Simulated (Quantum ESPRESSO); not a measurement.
# Magnetic state of CaCu2O3 from several starts

Wanted: the moments of CaCu2O3 and the energy of each order that was tried.

Program: Quantum ESPRESSO 7.5. Level of theory: LDA with U = 6 eV on Cu d (ortho-atomic projectors); plane waves with GBRV 1.5 LDA potentials, no spin-orbit coupling. Results are calculated unless marked as measured.

**What experiment says.**

For CaCu2O3, orthorhombic buckled two-leg ladder (floating-zone single crystal, 12 K), “Magnetic properties of the S=1/2 quasi-one-dimensional antiferromagnet CaCu2O3” (2000, arxiv:cond-mat/0009158) gives, by single-crystal neutron diffraction, magnetic refinement: moment (ordered moment per Cu, spiral model) 0.2 ± 0.07 μB [model-dependent spiral refinement with large R = 0.18, scaled to one weak structural …].

**1. The structure**

Symmetry: Pmmn, No. 59, orthorhombic system. The conventional cell has a = 4.110 Å, b = 9.850 Å, c = 3.470 Å, α = 90.00°, β = 90.00°, γ = 90.00°. Ca has 6 O at 2.22 to 2.49 Å nearest. Nearest to Cu lie 4 O at 1.87 to 2.06 Å. O has 3 Cu at 1.88 to 2.06 Å and 2 Ca at 2.35 to 2.49 Å nearest. O has 2 Cu at 1.87 Å and 2 Ca at 2.22 Å nearest. Farther neighbours and most contacts between anions are not listed.

The cell comes from the Crystallography Open Database.

**2. Run 1 (ferro ++++)**

The signs are those of the starting moments on the seeded atoms, the atoms that are given a moment.

pw.in

```
&CONTROL
  calculation = 'scf'
  prefix = 'pwscf'
  outdir = './tmp'
  pseudo_dir = './pseudo'
  disk_io = 'nowf'
/
&SYSTEM
  ibrav = 0
  nat = 12
  ntyp = 3
  ecutwfc = 40
  ecutrho = 280
  nbnd = 85
  occupations = 'smearing'
  smearing = 'fd'
  degauss = 0.00367493
  nspin = 2
  starting_magnetization(1) = 0
  starting_magnetization(2) = 0.0526
  starting_magnetization(3) = 0
/
&ELECTRONS
  conv_thr = 2.4d-08
  electron_maxstep = 150
  mixing_beta = 0.3
/
ATOMIC_SPECIES
Ca     40.0780 ca_lda_v1.uspp.F.UPF
Cu     63.5460 cu_lda_v1.2.uspp.F.UPF
O      15.9990 o_lda_v1.2.uspp.F.UPF
CELL_PARAMETERS angstrom
   4.1100000000    0.0000000000    0.0000000000
   0.0000000000    9.8500000000    0.0000000000
   0.0000000000    0.0000000000    3.4700000000
ATOMIC_POSITIONS crystal
Ca      0.0000000000    0.0000000000    0.6567000000
Ca      0.5000000000    0.5000000000    0.3433000000
Cu      0.5000000000    0.8340000000    0.1534000000
Cu      0.5000000000    0.1660000000    0.1534000000
Cu      0.0000000000    0.3340000000    0.8466000000
Cu      0.0000000000    0.6660000000    0.8466000000
O       0.0000000000    0.8290000000    0.1290000000
O       0.0000000000    0.1710000000    0.1290000000
O       0.5000000000    0.3290000000    0.8710000000
O       0.5000000000    0.6710000000    0.8710000000
O       0.5000000000    0.0000000000    0.4150000000
O       0.0000000000    0.5000000000    0.5850000000
K_POINTS automatic
6 2 6 0 0 0
HUBBARD {ortho-atomic}
U Cu-3d 6.0000
```

Command:

```console
$ OMP_NUM_THREADS=1 mpirun -n 4 pw.x -nk 4 -in pw.in > pw.out
```

Log:

```text
Program PWSCF v.7.5 starts

     Message from routine setup:
     using ibrav=0 with symmetry is DISCOURAGED, use correct ibrav instead

     K-points division:     npool     =       4
     Subspace diagonalization in iterative solution of the eigenvalue problem:

     G-vector sticks info
     --------------------
     sticks:   dense  smooth     PW     G-vecs:    dense   smooth      PW
     Sum        3223    1841    561                75041    32451    5475

     Using Slab Decomposition

     bravais-lattice index     =            0
     lattice parameter (alat)  =       7.7668  a.u.
     unit-cell volume          =     947.9908 (a.u.)^3
     number of atoms/cell      =           12
     number of atomic types    =            3
     number of electrons       =       132.00
     number of Kohn-Sham states=           85
     kinetic-energy cutoff     =      40.0000  Ry
     charge density cutoff     =     280.0000  Ry
     scf convergence threshold =      2.4E-08
     mixing beta               =       0.3000
     number of iterations used =            8  plain     mixing
     Exchange-correlation= SLA  PZ   NOGX NOGC
                           (   1   1   0   0   0   0   0)
     Hubbard projectors: ortho-atomic
     Hubbard parameters of DFT+U (Dudarev formulation) in eV:
     U(Cu-3d) =  6.0000

     Internal variables: lda_plus_u =T, lda_plus_u_kind = 0

     Internal variables: orbital_resolved =F, hub_pot_fix =F, apply_U = F

     celldm(1)=   7.766774  celldm(2)=   0.000000  celldm(3)=   0.000000
     celldm(4)=   0.000000  celldm(5)=   0.000000  celldm(6)=   0.000000

     crystal axes: (cart. coord. in units of alat)
               a(1) = (   1.000000   0.000000   0.000000 )
               a(2) = (   0.000000   2.396594   0.000000 )
               a(3) = (   0.000000   0.000000   0.844282 )

     reciprocal axes: (cart. coord. in units 2 pi/alat)
               b(1) = (  1.000000  0.000000  0.000000 )
               b(2) = (  0.000000  0.417259  0.000000 )
               b(3) = (  0.000000  0.000000  1.184438 )

     PseudoPot. # 1 for Ca read from file:
     ca_lda_v1.uspp.F.UPF
     Pseudo is Ultrasoft + core correction, Zval = 10.0
     Generated by new atomic code, or converted to UPF format
     Using radial grid of  845 points,  6 beta functions with:
                l(1) =   0
                l(2) =   0
                l(3) =   1
                l(4) =   1
                l(5) =   2
                l(6) =   2
     Q(r) pseudized with  8 coefficients,  rinner =    1.500   1.500   1.500
                                                       1.500   1.500

     PseudoPot. # 2 for Cu read from file:
     cu_lda_v1.2.uspp.F.UPF
     Pseudo is Ultrasoft + core correction, Zval = 19.0
     Generated by new atomic code, or converted to UPF format
     Using radial grid of  867 points,  6 beta functions with:
                l(1) =   0
                l(2) =   0
                l(3) =   1
                l(4) =   1
                l(5) =   2
                l(6) =   2
     Q(r) pseudized with  8 coefficients,  rinner =    1.150   1.150   1.150
                                                       1.150   1.150

     PseudoPot. # 3 for O  read from file:
     o_lda_v1.2.uspp.F.UPF
     Pseudo is Ultrasoft + core correction, Zval =  6.0
     Generated by new atomic code, or converted to UPF format
     Using radial grid of  737 points,  5 beta functions with:
                l(1) =   0
                l(2) =   0
                l(3) =   1
                l(4) =   1
                l(5) =   2
     Q(r) pseudized with  8 coefficients,  rinner =    0.900   0.900   0.900
                                                       0.900   0.900

     atomic species   valence    mass     pseudopotential
     Ca               10.00    40.07800     Ca( 1.00)
     Cu               19.00    63.54600     Cu( 1.00)
     O                 6.00    15.99900     O ( 1.00)

     Starting magnetic structure
     atomic species   magnetization
     Ca              0.000
     Cu              0.053
     O               0.000

      8 Sym. Ops., with inversion, found ( 4 have fractional translation)

   Cartesian axes

     site n.     atom                  positions (alat units)
         1        Ca     tau(   1) = (   0.0000000   0.0000000   0.5544401  )
         2        Ca     tau(   2) = (   0.5000000   1.1982968   0.2898421  )
         3        Cu     tau(   3) = (   0.5000000   1.9987591   0.1295129  )
         4        Cu     tau(   4) = (   0.5000000   0.3978345   0.1295129  )
         5        Cu     tau(   5) = (   0.0000000   0.8004623   0.7147693  )
         6        Cu     tau(   6) = (   0.0000000   1.5961314   0.7147693  )
         7        O      tau(   7) = (   0.0000000   1.9867762   0.1089124  )
         8        O      tau(   8) = (   0.0000000   0.4098175   0.1089124  )
         9        O      tau(   9) = (   0.5000000   0.7884793   0.7353698  )
        10        O      tau(  10) = (   0.5000000   1.6081144   0.7353698  )
        11        O      tau(  11) = (   0.5000000   0.0000000   0.3503771  )
        12        O      tau(  12) = (   0.0000000   1.1982968   0.4939051  )

     number of k points=    32  Fermi-Dirac smearing, width (Ry)=  0.0037
                       cart. coord. in units 2pi/alat
        k(    1) = (   0.0000000   0.0000000   0.0000000), wk =   0.0138889
        k(    2) = (   0.0000000   0.0000000   0.1974063), wk =   0.0277778
        k(    3) = (   0.0000000   0.0000000   0.3948127), wk =   0.0277778
        k(    4) = (   0.0000000   0.0000000  -0.5922190), wk =   0.0138889
        k(    5) = (   0.0000000  -0.2086294   0.0000000), wk =   0.0138889
        [... 27 further k-points ...]

     Dense  grid:    75041 G-vectors     FFT dimensions: (  48, 100,  36)

     Smooth grid:    32451 G-vectors     FFT dimensions: (  32,  80,  27)

     Check: negative core charge=   -0.000003
     Generating pointlists ...
     new r_m :   0.2228 (alat units)  1.7302 (a.u.) for type    1
     new r_m :   0.1877 (alat units)  1.4578 (a.u.) for type    2
     new r_m :   0.1877 (alat units)  1.4578 (a.u.) for type    3

     Initial potential from superposition of free atoms

     starting charge     127.9905, renormalised to     132.0000

     STARTING HUBBARD OCCUPATIONS:

     =================== HUBBARD OCCUPATIONS ===================
     ------------------------ ATOM    3 ------------------------
     Tr[ns(  3)] (up, down, total) =   5.00000  3.00000  8.00000
     Atomic magnetic moment for atom   3 =   2.00000
     [... lines left out ...]
     ------------------------ ATOM    4 ------------------------
     Tr[ns(  4)] (up, down, total) =   5.00000  3.00000  8.00000
     Atomic magnetic moment for atom   4 =   2.00000
     [... lines left out ...]
     ------------------------ ATOM    5 ------------------------
     Tr[ns(  5)] (up, down, total) =   5.00000  3.00000  8.00000
     Atomic magnetic moment for atom   5 =   2.00000
     [... lines left out ...]
     ------------------------ ATOM    6 ------------------------
     Tr[ns(  6)] (up, down, total) =   5.00000  3.00000  8.00000
     Atomic magnetic moment for atom   6 =   2.00000
     [... lines left out ...]
     Number of occupied Hubbard levels =   32.0000

     Atomic wfc used for Hubbard projectors are orthogonalized

     Starting wfcs are   96 randomized atomic wfcs

     Self-consistent Calculation

     iteration #  1     ecut=    40.00 Ry     beta= 0.30
     Davidson diagonalization with overlap
     ethr =  1.00E-02,  avg # of iterations =  2.3

     =================== HUBBARD OCCUPATIONS ===================
     ------------------------ ATOM    3 ------------------------
     Tr[ns(  3)] (up, down, total) =   4.88277  4.01027  8.89304
     Atomic magnetic moment for atom   3 =   0.87250
     [... lines left out ...]
     ------------------------ ATOM    4 ------------------------
     Tr[ns(  4)] (up, down, total) =   4.88277  4.01027  8.89304
     Atomic magnetic moment for atom   4 =   0.87250
     [... lines left out ...]
     ------------------------ ATOM    5 ------------------------
     Tr[ns(  5)] (up, down, total) =   4.88277  4.01027  8.89304
     Atomic magnetic moment for atom   5 =   0.87250
     [... lines left out ...]
     ------------------------ ATOM    6 ------------------------
     Tr[ns(  6)] (up, down, total) =   4.88277  4.01027  8.89304
     Atomic magnetic moment for atom   6 =   0.87250
     [... lines left out ...]
     Number of occupied Hubbard levels =   35.5721

     total energy              =   -1957.02373281 Ry
     estimated scf accuracy    <       2.51235209 Ry

     total magnetization       =     4.00 Bohr mag/cell
     absolute magnetization    =     4.51 Bohr mag/cell

     iteration #  2     ecut=    40.00 Ry     beta= 0.30
     Davidson diagonalization with overlap
     ethr =  1.90E-03,  avg # of iterations =  2.1

     total energy              =   -1957.58945126 Ry
     estimated scf accuracy    <       0.38300082 Ry

     total magnetization       =     3.02 Bohr mag/cell
     absolute magnetization    =     3.14 Bohr mag/cell

     iteration #  3     ecut=    40.00 Ry     beta= 0.30
     Davidson diagonalization with overlap
     ethr =  2.90E-04,  avg # of iterations =  1.4

     total energy              =   -1957.61080162 Ry
     estimated scf accuracy    <       0.09358920 Ry

     total magnetization       =     3.58 Bohr mag/cell
     absolute magnetization    =     3.67 Bohr mag/cell

     [... further iterations left out ...]

     iteration # 14     ecut=    40.00 Ry     beta= 0.30
     Davidson diagonalization with overlap
     ethr =  7.72E-10,  avg # of iterations =  2.7

     total energy              =   -1957.62117214 Ry
     estimated scf accuracy    <       0.00000054 Ry

     total magnetization       =     3.36 Bohr mag/cell
     absolute magnetization    =     3.49 Bohr mag/cell

     iteration # 15     ecut=    40.00 Ry     beta= 0.30
     Davidson diagonalization with overlap
     ethr =  4.12E-10,  avg # of iterations =  1.7

     total energy              =   -1957.62117218 Ry
     estimated scf accuracy    <       0.00000016 Ry

     total magnetization       =     3.36 Bohr mag/cell
     absolute magnetization    =     3.49 Bohr mag/cell

     iteration # 16     ecut=    40.00 Ry     beta= 0.30
     Davidson diagonalization with overlap
     ethr =  1.24E-10,  avg # of iterations =  2.2

     total energy              =   -1957.62117242 Ry
     estimated scf accuracy    <       0.00000015 Ry

     total magnetization       =     3.36 Bohr mag/cell
     absolute magnetization    =     3.48 Bohr mag/cell

     iteration # 17     ecut=    40.00 Ry     beta= 0.30
     Davidson diagonalization with overlap
     ethr =  1.15E-10,  avg # of iterations =  2.0

     Magnetic moment per site  (integrated on atomic sphere of radius R)
     atom   1 (R=0.223)  charge=  7.4051  magn=  0.0018
     atom   2 (R=0.223)  charge=  7.4051  magn=  0.0018
     atom   3 (R=0.188)  charge= 16.2367  magn=  0.5676
     atom   4 (R=0.188)  charge= 16.2367  magn=  0.5676
     atom   5 (R=0.188)  charge= 16.2367  magn=  0.5676
     atom   6 (R=0.188)  charge= 16.2367  magn=  0.5676
     atom   7 (R=0.188)  charge=  5.1053  magn=  0.1825
     atom   8 (R=0.188)  charge=  5.1053  magn=  0.1825
     atom   9 (R=0.188)  charge=  5.1053  magn=  0.1825
     atom  10 (R=0.188)  charge=  5.1053  magn=  0.1825
     atom  11 (R=0.188)  charge=  5.1674  magn=  0.0972
     atom  12 (R=0.188)  charge=  5.1674  magn=  0.0972

     End of self-consistent calculation

     =================== HUBBARD OCCUPATIONS ===================
     ------------------------ ATOM    3 ------------------------
     Tr[ns(  3)] (up, down, total) =   4.90414  4.35279  9.25693
     Atomic magnetic moment for atom   3 =   0.55135
     [... lines left out ...]
     ------------------------ ATOM    4 ------------------------
     Tr[ns(  4)] (up, down, total) =   4.90414  4.35279  9.25693
     Atomic magnetic moment for atom   4 =   0.55135
     [... lines left out ...]
     ------------------------ ATOM    5 ------------------------
     Tr[ns(  5)] (up, down, total) =   4.90414  4.35279  9.25693
     Atomic magnetic moment for atom   5 =   0.55135
     [... lines left out ...]
     ------------------------ ATOM    6 ------------------------
     Tr[ns(  6)] (up, down, total) =   4.90414  4.35279  9.25693
     Atomic magnetic moment for atom   6 =   0.55135
     [... lines left out ...]
     Number of occupied Hubbard levels =   37.0277

     [... lines left out ...]
     the Fermi energy is     9.5238 ev

!    total energy              =   -1957.62117248 Ry
     estimated scf accuracy    <       0.00000001 Ry
     smearing contrib. (-TS)   =      -0.00163937 Ry
     internal energy E=F+TS    =   -1957.61953312 Ry

     The total energy is F=E-TS. E is the sum of the following terms:
     one-electron contribution =   -1466.49757474 Ry
     hartree contribution      =     798.27793496 Ry
     xc contribution           =    -219.86607745 Ry
     ewald contribution        =   -1069.90053606 Ry
     Hubbard energy            =       0.36672016 Ry

     total magnetization       =     3.36 Bohr mag/cell
     absolute magnetization    =     3.49 Bohr mag/cell

     convergence has been achieved in  17 iterations

=------------------------------------------------------------------------------=
   JOB DONE.
=------------------------------------------------------------------------------=
```

Elapsed: 2.8 min, on 4 MPI ranks of Intel Xeon Platinum 8488C (Sapphire Rapids), shared host; peak memory 1.1 GiB.

Spin moment in the atom's sphere by atom:

```tsv
atom	spin moment in the atom's sphere (μB)
Ca1	0.002
Ca2	0.002
Cu3	0.568
Cu4	0.568
Cu5	0.568
Cu6	0.568
O7	0.182
O8	0.182
O9	0.182
O10	0.182
O11	0.097
O12	0.097
```

Numbers from this step:

| Property | Result |
| --- | --- |
| smearing term TS | 0.02230 eV |
| magnetization | 3.357 μB |
| absolute magnetization | 3.485 μB |
| final state | ferromagnetic |

Spin density in the bc plane at fractional x = 0.000, with atoms of Ca and Cu and O within 0.2 Å of it.

Ten even steps from '0' (0.0 e/Å³) to '9' (2.5 e/Å³), each cell a mean:
```
0000000055000000001720000000
0000000017810000039400000000
0000000000100000000000000000
0000000000000000000000000000
0000000000000000000000000000
0000000000000000000000000000
0000000000000000000000000000
0000010000000000000000010000
0000000000000000000000000000
```
Columns run along b (9.8 Å), rows up along c (3.5 Å). Atoms in or near the plane, at fractional coordinates: Ca at (0.00, 0.66), Cu at (0.33, 0.85), Cu at (0.67, 0.85), O at (0.83, 0.13), O at (0.17, 0.13), O at (0.50, 0.58).

Valence density in the bc plane at fractional x = 0.000, with atoms of Ca and Cu and O within 0.2 Å of it. It is the smooth field of the valence electrons, not physical close to the nuclei.

Values in e/Å³, 5 rows by 16 columns, each cell a mean:
```
 2  0  1  1  5 40  5  0  0  2 33 16  1  1  0  1
 4  1  0  0  1  7  1  3  4  1  6  3  0  0  0  4
 2  0  0  0  0  0  0  2  3  1  0  0  0  0  0  2
 0  0  3  2  0  0  0  0  0  0  0  0  1  3  1  0
 0  1  5  4  1  2  1  0  0  0  2  1  2  5  2  0
```
Columns run along b (9.8 Å), rows up along c (3.5 Å). Atoms in or near the plane, at fractional coordinates: Ca at (0.00, 0.66), Cu at (0.33, 0.85), Cu at (0.67, 0.85), O at (0.83, 0.13), O at (0.17, 0.13), O at (0.50, 0.58).

(Part 1 of 3 ends here.)

[Logs and program files are shortened in this print: banners, set-up blocks, solver, clock and traceback lines can be left out without a mark of their own.]

[Logs are printed without paths, hosts, clocks, repeated set-up lines and the standing remarks that a program may print on its own settings, such as how far it seeks lower states.]

[Hosts, paths, dates, database ids (printed as entryN), source tags and the programs' standing remarks are cut or masked in the printed files.]

[Where a cell is said to come from a database of computed structures, the database is the Materials Project.]
